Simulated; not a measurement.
## Charge state 0 of Ag_Al in AlN (P6_3mc)

Aim: the structure, spin and electronic states of Ag_Al in AlN (P6_3mc) with charge 0. The model is a cell of 72 host atoms with 1 Al taken out and 1 Ag put in.

Method: plane-wave PAW DFT, r2SCAN; relaxation and single points of a defect supercell.

### 1. The starting structure

The cell holds 72 atoms: 35 Al, 36 N and 1 Ag. Its edges and angles: a = 9.320 Å, b = 9.320 Å, c = 9.956 Å, α = 90.0°, β = 90.0°, γ = 120.0°. It derives from AlN (space group P6_3mc). Nearest the centre at fractional (0.444, 0.556, 0.500): Ag34 at 0.00 Å, N11 at 1.89 Å, N43 at 1.89 Å, N35 at 1.89 Å, N40 at 1.90 Å, Al9 at 3.07 Å, Al13 at 3.07 Å, Al41 at 3.07 Å.

As a file:

```xyz
72
Lattice="9.3196 0.0000 0.0000 -4.6598 8.0710 0.0000 0.0000 0.0000 9.9565" Properties=species:S:1:pos:R:3 pbc="T T T"
Al    1.5533    0.8968    2.4852
Al    0.0000    1.7936    4.9743
N     1.5533    0.8968    4.3848
N     0.0000    1.7936    1.8957
Al    1.5533    0.8968    7.4634
Al    0.0000    1.7936    9.9525
N     1.5533    0.8968    9.3631
N     0.0000    1.7936    6.8739
Al    0.0000    3.5871    2.4852
Al   -1.5533    4.4839    4.9743
N     0.0000    3.5871    4.3848
N    -1.5533    4.4839    1.8957
Al    0.0000    3.5871    7.4634
Al   -1.5533    4.4839    9.9525
N     0.0000    3.5871    9.3631
N    -1.5533    4.4839    6.8739
Al   -1.5533    6.2774    2.4852
Al   -3.1065    7.1742    4.9743
N    -1.5533    6.2774    4.3848
N    -3.1065    7.1742    1.8957
Al   -1.5533    6.2774    7.4634
Al   -3.1065    7.1742    9.9525
N    -1.5533    6.2774    9.3631
N    -3.1065    7.1742    6.8739
Al    4.6598    0.8968    2.4852
Al    3.1065    1.7936    4.9743
N     4.6598    0.8968    4.3848
N     3.1065    1.7936    1.8957
Al    4.6598    0.8968    7.4634
Al    3.1065    1.7936    9.9525
N     4.6598    0.8968    9.3631
N     3.1065    1.7936    6.8739
Al    3.1065    3.5871    2.4852
Ag    1.5533    4.4839    4.9743
N     3.1065    3.5871    4.3848
N     1.5533    4.4839    1.8957
Al    3.1065    3.5871    7.4634
Al    1.5533    4.4839    9.9525
N     3.1065    3.5871    9.3631
N     1.5533    4.4839    6.8739
Al    1.5533    6.2774    2.4852
Al    0.0000    7.1742    4.9743
N     1.5533    6.2774    4.3848
N     0.0000    7.1742    1.8957
Al    1.5533    6.2774    7.4634
Al    0.0000    7.1742    9.9525
N     1.5533    6.2774    9.3631
N     0.0000    7.1742    6.8739
Al    7.7663    0.8968    2.4852
Al    6.2130    1.7936    4.9743
N     7.7663    0.8968    4.3848
N     6.2130    1.7936    1.8957
Al    7.7663    0.8968    7.4634
Al    6.2130    1.7936    9.9525
N     7.7663    0.8968    9.3631
N     6.2130    1.7936    6.8739
Al    6.2130    3.5871    2.4852
Al    4.6598    4.4839    4.9743
N     6.2130    3.5871    4.3848
N     4.6598    4.4839    1.8957
Al    6.2130    3.5871    7.4634
Al    4.6598    4.4839    9.9525
N     6.2130    3.5871    9.3631
N     4.6598    4.4839    6.8739
Al    4.6598    6.2774    2.4852
Al    3.1065    7.1742    4.9743
N     4.6598    6.2774    4.3848
N     3.1065    7.1742    1.8957
Al    4.6598    6.2774    7.4634
Al    3.1065    7.1742    9.9525
N     4.6598    6.2774    9.3631
N     3.1065    7.1742    6.8739
```

Screening for the image-charge correction: ε∞ = (4.49, 4.49, 4.72), ε0 = (8.15, 8.15, 9.65), computed on the host (DFPT, PBEsol, on the r2SCAN cell), and a cell off the functional's own equilibrium shifts the ionic part.

The cell's shortest repeat is 9.3 Å.

Spin is on, and the cell's moment is fixed at 2 μB.

### 2. Relaxing the atoms, r2SCAN

Random displacements of about 0.05 Å break the site symmetry at the start, so that the relaxation can reach a distorted minimum if there is one. Forces are taken at one point at (¼, ¼, ¼). The moment is locked at 2 μB to get this spin state; other moments, where tried, are runs of their own.

The input, q0_M2.relax/input.yaml:

```yaml
crystal:
  lattice:
    - [9.31956554, 9.0e-08, 0.0]
    - [-4.65978284, 8.07098046, 0.0]
    - [0.0, 0.0, 9.95647772]
  atoms:
    - { symbol: Al, position: [0.22222222, 0.11111111, 0.24960167] }
    - { symbol: Al, position: [0.11111111, 0.22222222, 0.49960167] }
    - { symbol: "N", position: [0.22222222, 0.11111111, 0.44039833] }
    - { symbol: "N", position: [0.11111111, 0.22222222, 0.19039833] }
    - { symbol: Al, position: [0.22222222, 0.11111111, 0.74960167] }
    - { symbol: Al, position: [0.11111111, 0.22222222, 0.99960167] }
    - { symbol: "N", position: [0.22222222, 0.11111111, 0.94039833] }
    - { symbol: "N", position: [0.11111111, 0.22222222, 0.69039833] }
    - { symbol: Al, position: [0.22222222, 0.44444444, 0.24960167] }
    - { symbol: Al, position: [0.11111111, 0.55555556, 0.49960167] }
    - { symbol: "N", position: [0.22222222, 0.44444444, 0.44039833] }
    - { symbol: "N", position: [0.11111111, 0.55555556, 0.19039833] }
    - { symbol: Al, position: [0.22222222, 0.44444444, 0.74960167] }
    - { symbol: Al, position: [0.11111111, 0.55555556, 0.99960167] }
    - { symbol: "N", position: [0.22222222, 0.44444444, 0.94039833] }
    - { symbol: "N", position: [0.11111111, 0.55555556, 0.69039833] }
    - { symbol: Al, position: [0.22222222, 0.77777778, 0.24960167] }
    - { symbol: Al, position: [0.11111111, 0.88888889, 0.49960167] }
    - { symbol: "N", position: [0.22222222, 0.77777778, 0.44039833] }
    - { symbol: "N", position: [0.11111111, 0.88888889, 0.19039833] }
    - { symbol: Al, position: [0.22222222, 0.77777778, 0.74960167] }
    - { symbol: Al, position: [0.11111111, 0.88888889, 0.99960167] }
    - { symbol: "N", position: [0.22222222, 0.77777778, 0.94039833] }
    - { symbol: "N", position: [0.11111111, 0.88888889, 0.69039833] }
    - { symbol: Al, position: [0.55555556, 0.11111111, 0.24960167] }
    - { symbol: Al, position: [0.44444444, 0.22222222, 0.49960167] }
    - { symbol: "N", position: [0.55555556, 0.11111111, 0.44039833] }
    - { symbol: "N", position: [0.44444444, 0.22222222, 0.19039833] }
    - { symbol: Al, position: [0.55555556, 0.11111111, 0.74960167] }
    - { symbol: Al, position: [0.44444444, 0.22222222, 0.99960167] }
    - { symbol: "N", position: [0.55555556, 0.11111111, 0.94039833] }
    - { symbol: "N", position: [0.44444444, 0.22222222, 0.69039833] }
    - { symbol: Al, position: [0.55555556, 0.44444444, 0.24960167] }
    - { symbol: Ag, position: [0.44444444, 0.55555556, 0.49960167] }
    - { symbol: "N", position: [0.55555556, 0.44444444, 0.44039833] }
    - { symbol: "N", position: [0.44444444, 0.55555556, 0.19039833] }
    - { symbol: Al, position: [0.55555556, 0.44444444, 0.74960167] }
    - { symbol: Al, position: [0.44444444, 0.55555556, 0.99960167] }
    - { symbol: "N", position: [0.55555556, 0.44444444, 0.94039833] }
    - { symbol: "N", position: [0.44444444, 0.55555556, 0.69039833] }
    - { symbol: Al, position: [0.55555556, 0.77777778, 0.24960167] }
    - { symbol: Al, position: [0.44444444, 0.88888889, 0.49960167] }
    - { symbol: "N", position: [0.55555556, 0.77777778, 0.44039833] }
    - { symbol: "N", position: [0.44444444, 0.88888889, 0.19039833] }
    - { symbol: Al, position: [0.55555556, 0.77777778, 0.74960167] }
    - { symbol: Al, position: [0.44444444, 0.88888889, 0.99960167] }
    - { symbol: "N", position: [0.55555556, 0.77777778, 0.94039833] }
    - { symbol: "N", position: [0.44444444, 0.88888889, 0.69039833] }
    - { symbol: Al, position: [0.88888889, 0.11111111, 0.24960167] }
    - { symbol: Al, position: [0.77777778, 0.22222222, 0.49960167] }
    - { symbol: "N", position: [0.88888889, 0.11111111, 0.44039833] }
    - { symbol: "N", position: [0.77777778, 0.22222222, 0.19039833] }
    - { symbol: Al, position: [0.88888889, 0.11111111, 0.74960167] }
    - { symbol: Al, position: [0.77777778, 0.22222222, 0.99960167] }
    - { symbol: "N", position: [0.88888889, 0.11111111, 0.94039833] }
    - { symbol: "N", position: [0.77777778, 0.22222222, 0.69039833] }
    - { symbol: Al, position: [0.88888889, 0.44444444, 0.24960167] }
    - { symbol: Al, position: [0.77777778, 0.55555556, 0.49960167] }
    - { symbol: "N", position: [0.88888889, 0.44444444, 0.44039833] }
    - { symbol: "N", position: [0.77777778, 0.55555556, 0.19039833] }
    - { symbol: Al, position: [0.88888889, 0.44444444, 0.74960167] }
    - { symbol: Al, position: [0.77777778, 0.55555556, 0.99960167] }
    - { symbol: "N", position: [0.88888889, 0.44444444, 0.94039833] }
    - { symbol: "N", position: [0.77777778, 0.55555556, 0.69039833] }
    - { symbol: Al, position: [0.88888889, 0.77777778, 0.24960167] }
    - { symbol: Al, position: [0.77777778, 0.88888889, 0.49960167] }
    - { symbol: "N", position: [0.88888889, 0.77777778, 0.44039833] }
    - { symbol: "N", position: [0.77777778, 0.88888889, 0.19039833] }
    - { symbol: Al, position: [0.88888889, 0.77777778, 0.74960167] }
    - { symbol: Al, position: [0.77777778, 0.88888889, 0.99960167] }
    - { symbol: "N", position: [0.88888889, 0.77777778, 0.94039833] }
    - { symbol: "N", position: [0.77777778, 0.88888889, 0.69039833] }
  host:
    repeats: [3, 3, 2]
    atoms:
      - { symbol: Al, position: [0.66666667, 0.33333333, 0.49920333] }
      - { symbol: Al, position: [0.33333333, 0.66666667, 0.99920333] }
      - { symbol: "N", position: [0.66666667, 0.33333333, 0.88079667] }
      - { symbol: "N", position: [0.33333333, 0.66666667, 0.38079667] }
basis:
  ecutwfc: 500
  xc_grid: 2
hamiltonian:
  xc: r2scan
  pseudopotentials: { kind: paw, paw: { folder: soft_1 } }
kpoints:
  mp_grid: { grid: [1, 1, 1], shift: [0.25, 0.25, 0.25] }
magnetization:
  spin_polarized: true
  initial_magnetization: 2
  spin_locking: { lock_magnetization: hard }
scf:
  occupations: { method: fixed }
  max_iter: 60
output:
  forces: true
  charged_corrections:
    epsilon: [4.49, 4.49, 4.72]
    static_epsilon: [8.15, 8.15, 9.65]
    defect_position: [0.444444, 0.555556, 0.499602]
relax:
  f_tol: 0.02
  max_steps: 80
  random_displacement: { amplitude: 0.05, seed: 8277 }
checkpoint:
  write: "../q0_M2.relax.run"
  compress: false
  write_wavefunctions: true
  write_every: 100000
```

On the command line:

```bash
$ dft run input.yaml --threads 4 --pin off --max-ram 15073MiB --backend cpu --events-out ev --progress --plain --runs-dir out
```

Numbers of over 12 decimals in the logs are rounded to 6 here.

Output:

```text
[... repeated set-up lines and file paths are left out, and long positions are rounded to six places ...]
Warning: This run holds its total moment fixed (magnetization.spin_locking.lock_magnetization: hard) and mixes its density by anderson or broyden (scf.mixing.algorithm, typed or taken by auto). [...]
Engine: dft, aarch64-unknown-linux-gnu
Pseudopotentials: kind: paw
Pseudopotential: Al, paw, valence charge 3, recommended cutoff 500 eV (meta_gga), soft_1/Al.paw
Pseudopotential: N, paw, valence charge 5, recommended cutoff 500 eV (meta_gga), soft_1/N.paw
Pseudopotential: Ag, paw, valence charge 19, recommended cutoff 500 eV (meta_gga), soft_1/Ag.paw
Functional definition: r2SCAN
  parameter k0 = 0.174
  parameter k1 = 0.065
  parameter a1 = 4.9479
  exchange = r2scan_x(k0 = k0, k1 = k1, a1 = a1)
  correlation = r2scan_c
Crystal: 72 atoms, lattice volume = 748.907 Å³
Basis set: ecut = 500 eV, 18913 PW (Γ), exchange–correlation on 144×144×150 points (8 copies of the dense FFT grid, shifted against one another)
Bands: 225, of which v1, the nominal top of the filled ones, is band 152 counted from 1 (151 counted from 0)
Symmetry: 1 space group operations
k-points: 1
Non-local potential: Al, projectors of the file, l = 0: 2, l = 1: 2, l = 2: 1
Non-local potential: N, projectors of the file, l = 0: 2, l = 1: 2, l = 2: 1
Non-local potential: Ag, projectors of the file, l = 0: 3, l = 1: 2, l = 2: 2, l = 3: 1
PAW form: soft (Blöchl's): semilocal exchange-correlation on the pseudo side does not see the compensation charge
PAW frozen core: Al, regenerated for the run's functional (the file was generated under x = pbe(κ = 0.804, μ = 0.219515), c = pbe(β = 0.066725))
PAW frozen core: N, regenerated for the run's functional (the file was generated under x = pbe(κ = 0.804, μ = 0.219515), c = pbe(β = 0.066725))
PAW frozen core: Ag, regenerated for the run's functional (the file was generated under x = pbe(κ = 0.804, μ = 0.219515), c = pbe(β = 0.066725))
PAW one-centre angular grid: Al, 302 points (default); XC on 160 Gauss nodes
PAW one-centre angular grid: N, 302 points (default); XC on 160 Gauss nodes
PAW one-centre angular grid: Ag, 590 points (default); XC on 160 Gauss nodes
Initial density: superposition of atomic densities (chi_scale 0.1, normalization cell, long waves kept (reshape's long-wave potential 0.27 eV rms))
Starting moments: Σ|m| = 2 μB on 72 of 72 sites
Initial wavefunctions: pseudopotential atomic-orbital guess
Functional: x = r2scan, c = r2scan; τ floored in thin density (d = 2e-4 eV/Å³)
SCF iter   1: F=—  HF=-40512.638340 eV  |F-HF|=—  |Δ(HF+E_count)|=         —  Δρ=6.74e-2 (↑6.74e-2 ↓6.70e-2)  dr2=1.62e2  dr2_τ=4.83e0  dr2_m=7.17e-1  M=2.000 μB ∫|m|=2.022 μB  β_m=1.20  ethr=3.10e-3  ⟨swp⟩=6.0  Hψ=1526  notcnv=0  defer=132
preconditioner: auto → Resta (q_TF=auto, 2.348 Å⁻¹)  ε∞=3.4  [insulator: Δε(μ)=0.169 eV  Ē_g=15.104 eV  n_scr=162 (ndim 8)  ℏωp=23.3 eV  f_vac=0.000  ε∞_Penn≈3.4]
spin=Collinear: Resta preconditioning applied to the charge; magnetization (m = ρ↑ − ρ↓) channel mixes plain (no charge-response kernel on spin).
SCF iter   2: F=—  HF=-40480.766121 eV  |F-HF|=—  |Δ(HF+E_count)|=    3.19e1  Δρ=3.49e-2 (↑3.49e-2 ↓3.48e-2)  dr2=4.45e1  dr2_τ=3.67e-1  dr2_m=4.27e-2  M=2.000 μB ∫|m|=2.111 μB  β_m=1.20  ethr=3.10e-3  ⟨swp⟩=3.0  Hψ=771  notcnv=0  defer=141  κ⁻¹=1.0e0(r=1)
SCF iter   3: F=—  HF=-40476.841530 eV  |F-HF|=—  |Δ(HF+E_count)|=    3.92e0  Δρ=1.77e-2 (↑1.77e-2 ↓1.76e-2)  dr2=5.90e0  dr2_τ=5.93e-2  dr2_m=3.38e-2  M=2.000 μB ∫|m|=2.185 μB  β_m=1.20  ethr=3.10e-3  ⟨swp⟩=3.0  Hψ=856  notcnv=0  defer=141  κ⁻¹=7.1e-2(r=2)
SCF iter   4: F=—  HF=-40477.470391 eV  |F-HF|=—  |Δ(HF+E_count)|=   6.29e-1  Δρ=1.20e-2 (↑1.20e-2 ↓1.19e-2)  dr2=2.13e0  dr2_τ=3.13e-2  dr2_m=3.62e-3  M=2.000 μB ∫|m|=2.164 μB  β_m=1.20  ethr=1.94e-3  ⟨swp⟩=2.5  Hψ=475  notcnv=0  defer=141  κ⁻¹=7.3e-3(r=3)
SCF iter   5: F=—  HF=-40477.660661 eV  |F-HF|=—  |Δ(HF+E_count)|=   1.90e-1  Δρ=2.39e-3 (↑1.98e-3 ↓2.39e-3)  dr2=7.59e-2  dr2_τ=1.57e-3  dr2_m=5.60e-3  M=2.000 μB ∫|m|=2.131 μB  β_m=1.20  ethr=7.00e-4  ⟨swp⟩=2.0  Hψ=320  notcnv=0  defer=141  κ⁻¹=1.2e-3(r=4)
SCF iter   6: F=—  HF=-40477.686202 eV  |F-HF|=—  |Δ(HF+E_count)|=   2.55e-2  Δρ=1.06e-3 (↑1.00e-3 ↓1.06e-3)  dr2=1.72e-2  dr2_τ=3.57e-4  dr2_m=7.38e-4  M=2.000 μB ∫|m|=2.134 μB  β_m=1.20  ethr=2.50e-5  ⟨swp⟩=2.5  Hψ=656  notcnv=0  defer=142  κ⁻¹=2.2e-4(r=5)
SCF iter   7: F=—  HF=-40477.688225 eV  |F-HF|=—  |Δ(HF+E_count)|=   2.02e-3  Δρ=5.96e-4 (↑5.96e-4 ↓5.87e-4)  dr2=5.39e-3  dr2_τ=1.07e-4  dr2_m=3.39e-5  M=2.000 μB ∫|m|=2.141 μB  β_m=1.20  ethr=5.67e-6  ⟨swp⟩=2.0  Hψ=623  notcnv=0  defer=142  κ⁻¹=4.0e-5(r=6)
SCF iter   8: F=—  HF=-40477.688721 eV  |F-HF|=—  |Δ(HF+E_count)|=   4.96e-4  Δρ=3.12e-4 (↑3.04e-4 ↓3.12e-4)  dr2=1.49e-3  dr2_τ=2.78e-5  dr2_m=3.21e-5  M=2.000 μB ∫|m|=2.139 μB  β_m=1.20  ethr=1.77e-6  ⟨swp⟩=2.5  Hψ=542  notcnv=0  defer=142  κ⁻¹=4.4e-6(r=7)
SCF iter   9: F=—  HF=-40477.689188 eV  |F-HF|=—  |Δ(HF+E_count)|=   4.67e-4  Δρ=1.17e-4 (↑9.70e-5 ↓1.17e-4)  dr2=2.47e-4  dr2_τ=2.61e-6  dr2_m=5.09e-6  M=2.000 μB ∫|m|=2.138 μB  β_m=1.20  ethr=4.89e-7  ⟨swp⟩=2.0  Hψ=623  notcnv=0  defer=142  κ⁻¹=9.7e-7(r=8)
[...]
relax step   3: F+E_penalty+E_count = -40481.65920518 eV  Δ(F+E_penalty+E_count) = -8.702e-1 eV  max|allowed force component| = 3.231e-1 eV/Å  Δτ_max = 0.1165 Å  (8 SCF iters, dr2 threshold 1.00e-4 eV, accepted)
relax step   4: F+E_penalty+E_count = -40481.67718934 eV  Δ(F+E_penalty+E_count) = -1.798e-2 eV  max|allowed force component| = 1.751e-1 eV/Å  Δτ_max = 0.0576 Å  (8 SCF iters, dr2 threshold 6.52e-6 eV, accepted)
relax step   5: F+E_penalty+E_count = -40481.68445037 eV  Δ(F+E_penalty+E_count) = -7.261e-3 eV  max|allowed force component| = 3.165e-2 eV/Å  Δτ_max = 0.0180 Å  (7 SCF iters, dr2 threshold 1.92e-6 eV, accepted)
[...]
relax step   6: F+E_penalty+E_count = -40481.68473277 eV  Δ(F+E_penalty+E_count) = -2.824e-4 eV  max|allowed force component| = 1.031e-2 eV/Å  Δτ_max = 0.0020 Å  (7 SCF iters, accepted)
NSCF: frozen V_eff on 1 k-points
the band table was solved once a step of the walk had ended and its energy, with any forces and stress, was formed, with the checks that follow a solve (2428 applications of the Hamiltonian). They found nothing against the state; [...]
iter 1 solved again at ethr=2.82e-11 eV; its pass at ethr=3.10e-3 eV (dr2=8.58e-8 eV) is discarded
SCF iter   1: F=—  HF=-40481.684733 eV  |F-HF|=—  |Δ(HF+E_count)|=         —  Δρ=1.84e-6 (↑1.83e-6 ↓1.84e-6)  dr2=8.57e-8  dr2_τ=7.00e-10  dr2_m=7.89e-10  M=2.000 μB ∫|m|=2.202 μB  β_m=1.20  ethr=2.82e-11  ⟨swp⟩=1.0  Hψ=1250  notcnv=0
SCF iter   2: F=-40481.684733 eV  HF=-40481.684733 eV  |F-HF|=1.24e-9  |Δ(HF+E_count)|=   5.59e-9  Δρ=1.35e-6 (↑1.34e-6 ↓1.35e-6)  dr2=4.65e-8  dr2_τ=3.19e-10  dr2_m=1.33e-10  M=2.000 μB ∫|m|=2.202 μB  ethr=2.82e-11  ⟨swp⟩=3.0  Hψ=840  notcnv=0
SCF 7 converged in 2 iterations: F = -40481.684733 eV  dr2 = 4.65e-8
NSCF: frozen V_eff on 1 k-points
the band table was solved once a step of the walk had ended and its energy, with any forces and stress, was formed, with the checks that follow a solve (1614 applications of the Hamiltonian). They found nothing against the state; [...]
SCF converged after 2 iterations
Stability not checked: this state was not tested for a lower state beside it, because the mixer in use, unlike msr1, does not test its closes by its own steps (another_mixer; see scf.mixing.algorithm and scf.lower_state_search)
Magnetization: 2.0000 μB (153.0000 up, 151.0000 down)
Absolute magnetization: 2.2054 μB (∫|ρ↑−ρ↓|, with the PAW one-centre terms)
Spin contamination: 0.0103 ħ² per cell (⟨S²⟩ above its minimum at these occupations)
Per-site moments (μB) at R_I (Å): [(3.0380297988837335e-5, 0.775505), (-5.978904137544183e-5, 0.749576), (0.00147896, 0.775222), [... 69 left out ...]
Free energy (F): -40481.684733 eV
Harris-Foulkes:  -40481.684733 eV  (|F-HF|=1.24e-9)
Internal energy: -40481.684733 eV  (E = F + TS)
E sigma→0 (E₀):  -40481.684733 eV
Fermi energy:    7.805955 (↑ 7.596754, ↓ 7.805955) eV
--- Per-component energies (eV) ---
  E_band       = 43.525819
  E_kinetic    = 6126.850179
  E_local      = -11677.447387  (includes V_loc(G=0)·N_el)
  E_nonlocal   = 1598.165286
  E_hartree    = 4795.382712
  E_xc         = -3583.208374
  E_vxc        = -4435.489186  (∫ρ·V_xc dr)
  E_paw        = -25281.070292  (= ΣΔE_a)
  E_vpaw       = -1400.501473  (= ΣTr[D̂ρ^β])
  E_aug_tail   = 0.000478  (compensation charges beyond the density's cutoff)
  E_vtau       = 241.184099  (kinetic-family band-sum trace: ∫τ·v_τ [+ j·A + Jᵃ·Aᵃ] dr)
  E_ewald      = -12456.679913
  E_core_change = -3.677422  (= ΣΔE_core)
  E_smearing   = -0.000000  (= −TS)
  E_closure    = 0.000000  (closes the sum)
  Σ components = -40481.684733   (vs F -40481.684733, Δ=0.00e0)
--- Forces (eV/Å), atoms counted from 1 ---
  atom   1  Al    -0.00221245     0.00087957    -0.00247325
  atom   2  Al     0.00230709     0.00479401     0.00031782
  [... 6 atoms left out ...]
  atom   9  Al    -0.00064072    -0.00044081     0.00215156
  [... 1 atom left out ...]
  atom  11  N     -0.00660050     0.00005249    -0.00215845
  [... 1 atom left out ...]
  atom  13  Al    -0.00274469     0.00092056    -0.00458709
  [... 20 atoms left out ...]
  atom  34  Ag     0.00085335    -0.00198384    -0.00307587
  atom  35  N      0.00355612     0.00009490     0.00158165
  [... 1 atom left out ...]
  atom  37  Al     0.00051419    -0.00055507    -0.00334334
  [... 2 atoms left out ...]
  atom  40  N     -0.00070253     0.00192435     0.00338159
  atom  41  Al     0.00151416    -0.00027510    -0.00392566
  [... 1 atom left out ...]
  atom  43  N     -0.00250237     0.00143418     0.00184880
  [... 1 atom left out ...]
  atom  45  Al     0.00024070    -0.00009418    -0.00234074
  [... 27 atoms left out ...]
  max |Σ_I F_I| component: 9.04e-3 eV/Å
--- Band table (eV) ---
  k-point 0 ↑: bands = ["-86.3821", "-49.1453", "-48.9013", "-48.8928", [... 217 left out ...] "18.0669", "18.1903", "18.2552", "18.3639"]
  k-point 0 ↓: bands = ["-85.8821", "-48.5409", "-48.4576", "-48.4298", [... 217 left out ...] "18.1206", "18.2472", "18.2923", "18.4072"]
--- Relaxed structure (6 steps of the walk, 6 accepted, 0 SCFs on fresh bases) ---
  F+E_penalty+E_count = -40481.68473277 eV   max|allowed force component| = 1.031e-2 eV/Å
  atoms:
    - { symbol: Al, position: [0.222052, 0.110068, 0.249524] }
    - { symbol: Al, position: [0.107225, 0.216993, 0.500836] }
    [... 6 atoms left out ...]
    - { symbol: Al, position: [0.218137, 0.440741, 0.247242] }
    [... 1 atom left out ...]
    - { symbol: N, position: [0.189955, 0.424628, 0.433084] }
    [... 1 atom left out ...]
    - { symbol: Al, position: [0.217853, 0.441195, 0.752567] }
    [... 20 atoms left out ...]
    - { symbol: Ag, position: [0.440353, 0.559338, 0.496612] }
    - { symbol: N, position: [0.567589, 0.431834, 0.433011] }
    [... 1 atom left out ...]
    - { symbol: Al, position: [0.557402, 0.442185, 0.753056] }
    [... 2 atoms left out ...]
    - { symbol: N, position: [0.444493, 0.555218, 0.712874] }
    - { symbol: Al, position: [0.558840, 0.781484, 0.247302] }
    [... 1 atom left out ...]
    - { symbol: N, position: [0.575022, 0.809751, 0.433164] }
    [... 1 atom left out ...]
    - { symbol: Al, position: [0.558445, 0.781812, 0.752585] }
    [... 27 atoms left out ...]
```

It took 3.7 min on 4 threads of Arm Neoverse V1, shared host; peak memory 2.8 GiB; 15 min of CPU time.

(Part 1 of 2 ends here.)

[Logs are printed without paths, hosts, clocks, repeated set-up lines and the standing remarks that a program may print on its own settings, such as how far it seeks lower states.]

[Hosts, paths, dates, database ids (printed as entryN), source tags and the programs' standing remarks are cut or masked in the printed files.]

[A defect's name tells the site on which it was built; relaxed atoms can leave that site.]

[For some hosts the program warned that the k-mesh of the response run may be too coarse for force constants and the static dielectric constant; such warnings are not shown here.]
